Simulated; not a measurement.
# Magnetic state of Fe from several starts

Does Fe prefer parallel or opposed moments?

Method: LDA; plane-wave spin-polarised DFT, collinear, default PAW files, self-consistent single point.

This is a report of a sequence of runs, with most program output left out.

The database entry behind the starting cell differs from later determinations by our own check (an axis about 0.7 % long against later determinations), so it need not match the best structure at ambient conditions.

### Step 1. The structure

The structure is cubic, space group Im-3m (No. 229). Conventional cell: a = 2.886 Å, b = 2.886 Å, c = 2.886 Å, α = 90.00°, β = 90.00°, γ = 90.00°. Fe has 8 Fe at 2.50 Å nearest.

### Step 2. Start 1: ferro +

A self-consistent run from these starting moments shows which magnetic state they lead to.

All moments start parallel, the simplest order.

Input file input.yaml:

```yaml
crystal:
  lattice:
    - [-1.443, 1.443, 1.443]
    - [1.443, -1.443, 1.443]
    - [1.443, 1.443, -1.443]
  atoms:
    - { symbol: Fe, position: [0.0, 0.0, 0.0], spin: 2.8 }
magnetization:
  spin_polarized: true
kpoints:
  mp_grid: { grid: [16, 16, 16] }
hamiltonian:
  xc: lda
scf:
  occupations: { method: fermi_dirac, width: 0.1 }
  lower_state_search: "off"
checkpoint:
  write: ground.run
  compress: false
  write_wavefunctions: false
  write_every: 100000
```

Run with:

```
> dft run input.yaml --threads 2 --pin off --max-ram 5120MiB --backend cpu --events-out ev --progress --plain --runs-dir out
```

Elapsed: 2.3 s, on 2 threads of Arm Neoverse V2, shared host; peak memory 0.27 GiB.

Site moment by atom:

```
atom  site moment (μB)
 Fe1              2.27
```

The run ends ferromagnetic, with moments up to 2.27 μB.

### Step 3. Run 2 (antiferro q=(1/2,1/2,1/2) +−)

Wavevectors q are in fractions of the reciprocal vectors of the first cell as typed.

Now an order with opposed moments, at the same cutoff and smearing.

The cell is doubled to 2 atoms to hold this order.

input.yaml, the sections that differ from step 2:

```yaml
crystal:
  lattice:
    - [-2.886, 2.886, 2.886]
    - [0.0, 0.0, 2.886]
    - [0.0, 2.886, 0.0]
  atoms:
    - { symbol: Fe, position: [0.0, 0.0, 0.0], spin: 2.8 }
    - { symbol: Fe, position: [0.5, 0.0, 0.0], spin: -2.8 }
kpoints:
  mp_grid: { grid: [8, 16, 16] }
# magnetization, hamiltonian, scf, checkpoint: as in step 2
```

It took 2.4 s on 2 threads; peak memory 0.32 GiB; 4.6 s of CPU time.

Site moment by atom:

```
atom  site moment (μB)
 Fe1              1.56
 Fe2             -1.56
```

The run ends antiferromagnetic, with moments up to 1.56 μB, 381 meV an atom above the first run in free energy.

### Step 4. Start 3: antiferro q=(0,0,1/2) +−

The density is converged from the given moments; the state reached depends on that start.

The cell is doubled to 2 atoms to hold this order.

This run holds the same structure in another cell (a 4.999 → 2.499 Å, b 2.886 → 2.499 Å, c 2.886 → 4.999 Å, α 90.0 → 109.5°, β 54.7 → 109.5°, γ 54.7 → 109.5°).

input.yaml, the sections that differ from step 3:

```yaml
crystal:
  lattice:
    - [-1.443, 1.443, 1.443]
    - [1.443, -1.443, 1.443]
    - [2.886, 2.886, -2.886]
  atoms:
    - { symbol: Fe, position: [0.0, 0.0, 0.0], spin: 2.8 }
    - { symbol: Fe, position: [0.0, 0.0, 0.5], spin: -2.8 }
kpoints:
  mp_grid: { grid: [16, 16, 8] }
# magnetization, hamiltonian, scf, checkpoint: as in step 3
```

Wall time 6.9 s (2 threads); peak memory 0.46 GiB; 13 s of CPU time.

Site moment by atom:

```
atom  site moment (μB)
 Fe1              1.99
 Fe2             -1.99
```

The run ends antiferromagnetic, with moments up to 1.99 μB, 196 meV an atom above the first run in free energy.

### Step 5. Ranking

Lowest of the starts tried; no proof of the ground state. Ranking, by row:

```
                 typed order        final state  order kept  energy over the lowest (meV an atom)  energy (meV a magnetic atom)  largest moment (μB)  net moment (μB a cell)  atoms
                     ferro +      ferromagnetic         yes                                     0                             0                2.266                   2.247      1
    antiferro q=(0,0,1/2) +-  antiferromagnetic         yes                                 196.4                         196.4                1.994                       0      2
antiferro q=(1/2,1/2,1/2) +-  antiferromagnetic         yes                                 381.3                         381.3                1.556                       0      2
```

### Step 6. Against a Heisenberg model

Couplings from a run on the lowest state (constrained moments), the nearest shells, then any above a tenth of the largest J:

```
 pair  distance (Å)  mean J (meV)  range within the shell (meV)
Fe–Fe          2.50          12.4                             0
Fe–Fe          2.89          10.0                             0
Fe–Fe          4.08        -0.260                             0
Fe–Fe          4.79         -1.80                             0
Fe–Fe          5.00         0.153                             0
Fe–Fe          5.77         0.157                             0
Fe–Fe          6.29       -0.0798                             0
Fe–Fe          6.45         0.143                             0
Fe–Fe          7.50         0.624                           1.5
```

With E = −Σ J e·e over ordered pairs, summed pair by pair out to 10.31 Å, the orders cost (meV a magnetic atom):

```
                 typed order  self-consistent  from the couplings
                     ferro +              0.0                 0.0
    antiferro q=(0,0,1/2) +-            196.4               150.3
antiferro q=(1/2,1/2,1/2) +-            381.3               158.5
```

### Step 7. Results

```
lowest state found                : ferromagnetic (typed ferro +)
largest site moment in that state : 2.27 μB
net moment a cell in that state   : 2.25 μB
next state                        : antiferromagnetic, 196 meV a magnetic atom higher
```

In words: Of the runs that finished, the ferromagnetic state from the start «ferro +» lies lowest, with moments up to 2.27 μB, 196 meV a magnetic atom below the next, an antiferromagnetic state. The couplings rank the orders as the self-consistent runs do; the largest miss is 223 meV, on an order at 381 meV.

**Limits.** Only free energies at a smearing of 0.1 eV are compared; with states at the Fermi level the differences shift at zero width. Only 3 distinct collinear end states were compared; further patterns, canted and longer-period orders are not in the ranking. The cell is a database entry; whether it is the phase that this substance takes at low temperature was not checked, so the results belong to this structure alone. The program's own search for lower states was off in the run that this rests on.

[Logs and program files are shortened in this print: banners, set-up blocks, solver, clock and traceback lines can be left out without a mark of their own.]

[Logs are printed without paths, hosts, clocks, repeated set-up lines and the standing remarks that a program may print on its own settings, such as how far it seeks lower states.]

[Hosts, paths, dates, database ids (printed as entryN), source tags and the programs' standing remarks are cut or masked in the printed files.]

[Where a cell is said to come from a database of computed structures, the database is the Materials Project.]
